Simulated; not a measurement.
In doubt: one-shot GW on d or f shells is unsure, so the values of those runs are not to be relied on.

Two G0W0 runs on Cu2O (Cuprite).

The database entry behind the starting cell differs from later determinations by our own check (0.1 to 0.3 % short, probably kX units), so it need not match the best structure at ambient conditions.

```cif
data_structure
_symmetry_space_group_name_H-M 'P 1'
_symmetry_Int_Tables_number 1
_cell_length_a 4.2600
_cell_length_b 4.2600
_cell_length_c 4.2600
_cell_angle_alpha 90.000
_cell_angle_beta 90.000
_cell_angle_gamma 90.000
_cell_volume 77.31
loop_
_atom_site_label
_atom_site_type_symbol
_atom_site_fract_x
_atom_site_fract_y
_atom_site_fract_z
_atom_site_occupancy
Cu1 Cu 0.25000 0.25000 0.25000 1
Cu2 Cu 0.25000 0.75000 0.75000 1
Cu3 Cu 0.75000 0.75000 0.25000 1
Cu4 Cu 0.75000 0.25000 0.75000 1
O5 O 0.00000 0.00000 0.00000 1
O6 O 0.50000 0.50000 0.50000 1
```

The cell and positions come from the Crystallography Open Database and are kept as given unless a step says otherwise. PAW set soft_2, made with PBE.

The first (start LDA, 4×4×4 mesh, 612 empty bands, screening to 230 eV; 1 × NVIDIA H100 80GB HBM3 (shared by 6 runs) with 3 threads of AMD EPYC 7R13 (Zen 3), shared host) gave, on its mesh: starting gap 0.54 eV, G0W0 gap 1.38 eV, RPA ε∞ (mean) 11.33, 40 s.

Question: The second changes empty bands from 612 to 284 and screening cutoff (eV) from 230.0 to 138. What does it give?

It gave: starting gap 0.54 eV, G0W0 gap 1.38 eV, RPA ε∞ (mean) 11.38, 19 s. The G0W0 gap moves by −0.002 eV, +0.00 eV from the start and −0.002 eV from the correction. Σc changes by +0.07 eV at the valence top and +0.07 eV at the conduction bottom, and Σx − Vxc between them by +0.00 eV.

Limits: not at the basis limit; d shell near the gap, gap tends to lie low; coarse k mesh.

[Paths, hosts, dates, memory and timing lines, banners, echoed tables and standing remarks are left out of the program output.]

[Logs are printed without paths, hosts, clocks, repeated set-up lines and the standing remarks that a program may print on its own settings, such as how far it seeks lower states.]

[Runs of the session that timed out or met a known fault of the program may be left out.]

[Cells called generated may have been cut or substituted from an entry of the Crystallography Open Database or the Materials Project.]

[Hosts, paths, dates, database ids (printed as entryN), source tags and the programs' standing remarks are cut or masked in the printed files.]
